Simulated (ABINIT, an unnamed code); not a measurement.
**How the form of the self-energy moves the gap of Rb2Te (Fm-3m)**

Wanted: the gap of Rb2Te (Fm-3m) under several approximations, with cost.

Main program and level: ABINIT 10.8.3; LDA and many-body steps on it, plane waves.

## 1. The starting structure

Symmetry: Fm-3m, No. 225, cubic system. The conventional cell has a = 8.562 Å, b = 8.562 Å, c = 8.562 Å, α = 90.00°, β = 90.00°, γ = 90.00°. Nearest to Rb lie 4 Te at 3.71 Å. Nearest to Te lie 8 Rb at 3.71 Å. Farther neighbours and most contacts between anions are not listed.

The cell and positions are those that the Materials Project relaxed with its own functionals (PBE, PBE+U or r2SCAN), kept fixed. Spin-orbit coupling is left out unless a step names it.

## 2. Empty states on the mesh, 2×2×2 mesh, 413 bands

This step: ABINIT 10.8.3; DFT, LDA, plane waves, norm-conserving pseudopotentials.

The sums over transitions need many empty states on a uniform mesh; this step solves for them.

run.abi

```
acell 3*1.0 Angstrom
rprim 
  -0.000000000000 4.281104429000 4.281104429000
  4.281104429000 -0.000000000000 4.281104429000
  4.281104429000 4.281104429000 -0.000000000000
ntypat 2
znucl 37 52
natom 3
typat 1 1 2
xred 
  0.250000000000 0.250000000000 0.250000000000
  0.750000000000 0.750000000000 0.750000000000
  0.000000000000 0.000000000000 0.000000000000
pp_dirpath "pseudos"
pseudos "Rb.upf, Te.upf"
ecut 39
ngkpt 2 2 2
nshiftk 1
shiftk 0 0 0
kptopt 1
chksymbreak 0
iscf -2
irdden 1
istwfk *1
nband 413
nbdbuf 36
tolwfr 1e-09
nstep 60
prtvol 0
indata_prefix "in"
outdata_prefix "out"
tmpdata_prefix "tmp"
```

On the command line:

```console
> OMP_NUM_THREADS=1 mpirun -n 3 abinit run.abi > log
```

Numbers of over 12 decimals in the logs are rounded to 6 here.

Output:

```text
.Version 10.8.3 of ABINIT. v10.8.2 released Aug 2026.

 Symmetries : space group Fm -3 m (#225); Bravais cF (face-center cubic)
[... echo of the input left out ...]
== DATASET  1 ==================================================================
-   mpi_nproc: 3, omp_nthreads: 1 (-1 if OMP is not activated)

--- !DatasetInfo
iteration_state: {dtset: 1, }
dimensions: {natom: 3, nkpt: 3, mband: 413, nsppol: 1, nspinor: 1, nspden: 1, mpw: 12339, }
cutoff_energies: {ecut:  39.0, pawecutdg:  -1.0, }
[...]
3.67461    3.67461    3.67461    3.69081    3.69081    3.69081    3.70147    3.70147
   3.70147    3.74079    3.74093    3.74135    3.75564    3.75716    3.76704    3.76792
   3.76970    3.77153    3.77205    3.77233    3.77525
 prteigrs : prtvol=0 or 1, do not print more k-points.

== END DATASET(S) ==============================================================
================================================================================

 -outvars: echo values of variables after computation  --------
            nband         413
             nkpt           3
          spgroup         225
 [... the other variables as echoed above ...]

 Calculation completed.
```

The job ended after 7.1 min (3 MPI ranks of Intel Xeon 6975P-C (Granite Rapids), shared host; peak memory 0.64 GiB).

This step gave:

```yaml
gap: 1.648 eV
k_of_the_valence_top: 0.5, 0.5, 0
k_of_the_conduction_bottom: 0, 0, 0
least_direct_gap: 1.851 eV
k_points_computed: 3
lowest_point_of_the_top_converged_band_above_the_valence_top: 94.7590 eV
```

On this mesh the gap is 1.648 eV.

The density comes from a self-consistent run that is not shown.

## 3. Screening, 2×2×2 mesh, 166 bands, screening to 114.3 eV

The RPA dielectric matrix is built and inverted for each q.

This step: RPA screening on LDA, plane waves, norm-conserving pseudopotentials.

Changes to run.abi since step 2:

```diff
@@ -21,10 +21,11 @@
 chksymbreak 0
-iscf -2
-irdden 1
 istwfk *1
-nband 413
-nbdbuf 36
-tolwfr 1e-09
-nstep 60
-prtvol 0
+occopt 1
+irdwfk 1
+optdriver 3
+nband 166
+ecuteps 4.2
+inclvkb 2
+awtr 1
+symchi 1
 indata_prefix "in"
```

On the command line:

```console
> OMP_NUM_THREADS=1 mpirun -n 4 abinit run.abi > log
```

Output:

```text
.Version 10.8.3 of ABINIT. v10.8.2 released Aug 2026.

 Symmetries : space group Fm -3 m (#225); Bravais cF (face-center cubic)
[... echo of the input left out ...]
== DATASET  1 ==================================================================
-   mpi_nproc: 4, omp_nthreads: 1 (-1 if OMP is not activated)

--- !DatasetInfo
iteration_state: {dtset: 1, }
dimensions: {natom: 3, nkpt: 3, mband: 166, nsppol: 1, nspinor: 1, nspden: 1, mpw: 12339, }
cutoff_energies: {ecut:  39.0, pawecutdg:  -1.0, }
electrons: {nelect:   4.20000000E+01, charge:   0.00000000E+00, occopt:   1.00000000E+00, tsmear:   1.00000000E-02, }

 SCREENING: Calculation of the susceptibility and dielectric matrices

 Based on a program developped by R.W. Godby, V. Olevano, G. Onida, and L. Reining.
 Incorporated in ABINIT by V. Olevano, G.-M. Rignanese, and M. Torrent.
.Using double precision arithmetic ; gwpc =  8

[... cell and pseudopotentials left out ...]
--------------------------------------------------------------------------------

 ==== K-mesh for the wavefunctions ====
 Number of points in the irreducible wedge :     3
[... list of points left out ...]
 Together with 48 symmetry operations and time-reversal symmetry
 yields     8 points in the full Brillouin Zone.

 ==== Q-mesh for the screening function ====
 Number of points in the irreducible wedge :     3
[... list of points left out ...]
 Together with 48 symmetry operations and time-reversal symmetry
 yields     8 points in the full Brillouin Zone.

 setmesh: FFT mesh size selected  =    45x   45x   45
          total number of points  =        91125

 vcoul_init : cutoff-mode = AUXILIARY_FUNCTION
 q-points for optical limit:   1
     1)      0.000010    0.000020    0.000030

- screening: taking advantage of time-reversal symmetry
- Maximum band index for partially occupied states nbvw = 21
- Remaining bands to be divided among processors   nbcw = 145
- Number of bands treated by each node ~36

 Number of electrons calculated from density =   42.0000; Expected =   42.0000
 average of density, n =  0.039660
 r_s =    1.8191
 omega_plasma =   19.2103 [eV]

 calculating chi0 at frequencies [eV] :
  1    0.000000E+00    0.000000E+00
  2    0.000000E+00    1.921026E+01

--------------------------------------------------------------------------------
  q-point number  1        q = ( 0.000000, 0.000000, 0.000000) [r.l.u.]
--------------------------------------------------------------------------------
[... chi0 elements left out ...]
 For q-point:  0.000010 0.000020 0.000030
  dielectric constant =   4.5677
  dielectric constant without local fields =   5.7203

  Average fulfillment of the sum rule on Im[epsilon] for q-point    1 :     60.19  [%]
[... wings left out ...]
  q-point number  2        q = ( 0.500000, 0.000000, 0.000000) [r.l.u.]
--------------------------------------------------------------------------------
[... chi0 elements left out ...]
  Average fulfillment of the sum rule on Im[epsilon] for q-point    2 :     64.63  [%]

 [... 1 further q-points ...]
```

Elapsed: 28 s, on 4 MPI ranks; peak memory 1.8 GiB.

Numbers from this step:

```yaml
eps_infinity_with_local_fields_on_this_mesh_along_the_program_s_q_direction: 4.568
the_same_without_local_fields: 5.720
plasma_frequency: 19.21 eV
plane_waves_in_the_screening_matrix: 411
```

Local fields lower ε∞ by 20 %. On a Γ-centred mesh this coarse the value itself is usually too large, while a short band sum pulls it down.

## 4. G0W0, Godby-Needs plasmon pole

The self-energy is evaluated for the states that the input lists, and the levels follow from it, in one-shot runs by the linearised quasiparticle equation.

This step: G0W0 on LDA, plane waves, norm-conserving pseudopotentials.

Changes to run.abi since step 3:

```diff
@@ -24,8 +24,17 @@
 irdwfk 1
-optdriver 3
+optdriver 4
 nband 166
+gwcalctyp 0
+ecutsigx 39
+symsigma 1
+nkptgw 2
+kptgw 
+  0.5000000000 0.5000000000 0.0000000000
+  0.0000000000 0.0000000000 0.0000000000
+bdgw 
+  20 23
+  19 24
 ecuteps 4.2
-inclvkb 2
-awtr 1
-symchi 1
+irdscr 1
+ppmodel 1
 indata_prefix "in"
```

Output:

```text
.Version 10.8.3 of ABINIT. v10.8.2 released Aug 2026.

 Symmetries : space group Fm -3 m (#225); Bravais cF (face-center cubic)
[... echo of the input left out ...]
== DATASET  1 ==================================================================
-   mpi_nproc: 4, omp_nthreads: 1 (-1 if OMP is not activated)

--- !DatasetInfo
iteration_state: {dtset: 1, }
dimensions: {natom: 3, nkpt: 3, mband: 166, nsppol: 1, nspinor: 1, nspden: 1, mpw: 12339, }
cutoff_energies: {ecut:  39.0, pawecutdg:  -1.0, }
electrons: {nelect:   4.20000000E+01, charge:   0.00000000E+00, occopt:   1.00000000E+00, tsmear:   1.00000000E-02, }

 SIGMA: Calculation of the GW corrections

 Based on a program developped by R.W. Godby, V. Olevano, G. Onida, and L. Reining.
 Incorporated in ABINIT by V. Olevano, G.-M. Rignanese, and M. Torrent.
.Using double precision arithmetic ; gwpc =  8

[... cell and pseudopotentials left out ...]
--------------------------------------------------------------------------------

 ==== K-mesh for the wavefunctions ====
 Number of points in the irreducible wedge :     3
[... list of points left out ...]
 Together with 48 symmetry operations and time-reversal symmetry
 yields     8 points in the full Brillouin Zone.

 ==== Q-mesh for screening function ====
 Number of points in the irreducible wedge :     3
[... list of points left out ...]
 Together with 48 symmetry operations and time-reversal symmetry
 yields     8 points in the full Brillouin Zone.

 vcoul_init : cutoff-mode = AUXILIARY_FUNCTION
 q-points for optical limit:   1
     1)      0.000010    0.000020    0.000030
 setmesh: FFT mesh size selected  =    72x   72x   72
          total number of points  =       373248

 Number of electrons calculated from density =   42.0000; Expected =   42.0000
 average of density, n =  0.039660
 r_s =    1.8191
 omega_plasma =   19.2103 [eV]

 === KS Band Gaps ===
  >>>> For spin  1
   Minimum direct gap =   1.8515 [eV], located at k-point      :   0.0000  0.0000  0.0000
   Fundamental gap    =   1.6480 [eV], Top of valence bands at :   0.5000  0.5000  0.0000
                                       Bottom of conduction at :   0.0000  0.0000  0.0000
 SIGMA fundamental parameters:
 PLASMON POLE MODEL  1
 number of plane-waves for SigmaX                12339
 number of plane-waves for SigmaC and W            411
 number of plane-waves for wavefunctions         12339
 number of bands                                   166
 number of independent spin polarizations            1
 number of spinorial components                      1
 number of k-points in IBZ                           3
 number of q-points in IBZ                           3
 number of symmetry operations                      48
 number of k-points in BZ                            8
 number of q-points in BZ                            8
 number of frequencies for dSigma/dE                 9
 frequency step for dSigma/dE [eV]                0.25
 number of omega for Sigma on real axis              0
 max omega for Sigma on real axis  [eV]           0.00
 zcut for avoiding poles [eV]                     0.10

 EPSILON^-1 parameters (SCR file):
 dimension of the eps^-1 matrix on file            411
 dimension of the eps^-1 matrix used               411
 number of plane-waves for wavefunctions         12339
 number of bands                                   166
 number of q-points in IBZ                           3
 number of frequencies                               2
 number of real frequencies                          1
 number of imag frequencies                          1

 matrix elements of self-energy operator (all in [eV])

 Perturbative Calculation

--- !SelfEnergy_ee
iteration_state: {dtset: 1, }
kpoint     : [   0.500,    0.500,    0.000, ]
spin       : 1
KS_gap     :    2.845
QP_gap     :    3.922
Delta_QP_KS:    1.077
data: !SigmaeeData |
     Band     E0 <VxcDFT>   SigX SigC(E0)      Z dSigC/dE  Sig(E)    E-E0       E
       20   0.338 -11.563 -13.529   1.309   0.790  -0.265 -12.082  -0.520  -0.181
       21   0.338 -11.563 -13.529   1.309   0.790  -0.265 -12.082  -0.520  -0.181
       22   3.183  -5.514  -2.124  -2.721   0.834  -0.199  -4.956   0.558   3.741
       23   4.109  -7.358  -3.084  -3.028   0.825  -0.213  -6.331   1.027   5.136

--- !SelfEnergy_ee
iteration_state: {dtset: 1, }
kpoint     : [   0.000,    0.000,    0.000, ]
spin       : 1
KS_gap     :    1.852
QP_gap     :    3.118
Delta_QP_KS:    1.267
data: !SigmaeeData |
     Band     E0 <VxcDFT>   SigX SigC(E0)      Z dSigC/dE  Sig(E)    E-E0       E
       19   0.135 -11.127 -13.066   1.283   0.790  -0.266 -11.645  -0.519  -0.384
       20   0.135 -11.127 -13.066   1.283   0.790  -0.266 -11.645  -0.519  -0.384
       21   0.135 -11.127 -13.066   1.283   0.790  -0.266 -11.645  -0.519  -0.384
       22   1.987  -6.487  -2.827  -2.761   0.832  -0.202  -5.739   0.748   2.734
       23   4.592  -7.471  -3.104  -3.022   0.824  -0.214  -6.363   1.108   5.700
       24   4.592  -7.471  -3.104  -3.022   0.824  -0.214  -6.363   1.108   5.700

== END DATASET(S) ==============================================================
================================================================================

 -outvars: echo values of variables after computation  --------
           etotal      0.0000000000E+00
            nband         166
             nkpt           3
          spgroup         225
 [... the other variables as echoed above ...]

 Calculation completed.
```

Elapsed: 14 s, on 4 MPI ranks; peak memory 1.7 GiB; 56 s of CPU time.

Numbers from this step:

```
G0W0 gap on the points computed              : 2.915 eV
starting gap on the mesh                     : 1.648 eV
k of the valence top                         : 0.5, 0.5, 0
k of the conduction bottom                   : 0, 0, 0
Z at the valence top                         : 0.79
Z at the conduction bottom                   : 0.832
least direct G0W0 gap on the computed points : 3.118 eV
```

The gap on the mesh goes from 1.65 eV to 2.92 eV, a correction of +1.27 eV.

[end of part 1 of 2]

[Paths, hosts, dates, memory and timing lines, banners, echoed tables and standing remarks are left out of the program output.]

[Logs are printed without paths, hosts, clocks, repeated set-up lines and the standing remarks that a program may print on its own settings, such as how far it seeks lower states.]

[Runs of the session that timed out or met a known fault of the program may be left out.]

[Hosts, paths, dates, database ids (printed as entryN), source tags and the programs' standing remarks are cut or masked in the printed files.]

[G0W0 gaps are taken among the corrected bands and points alone; a level outside them can change the order at an edge.]

[Where the unnamed code stands beside ABINIT at settings called matched, ABINIT's density can come from a denser mesh and the files from another edition; pairs whose starting gaps differed by over 0.03 eV were left out, so agreement reads better than it is.]
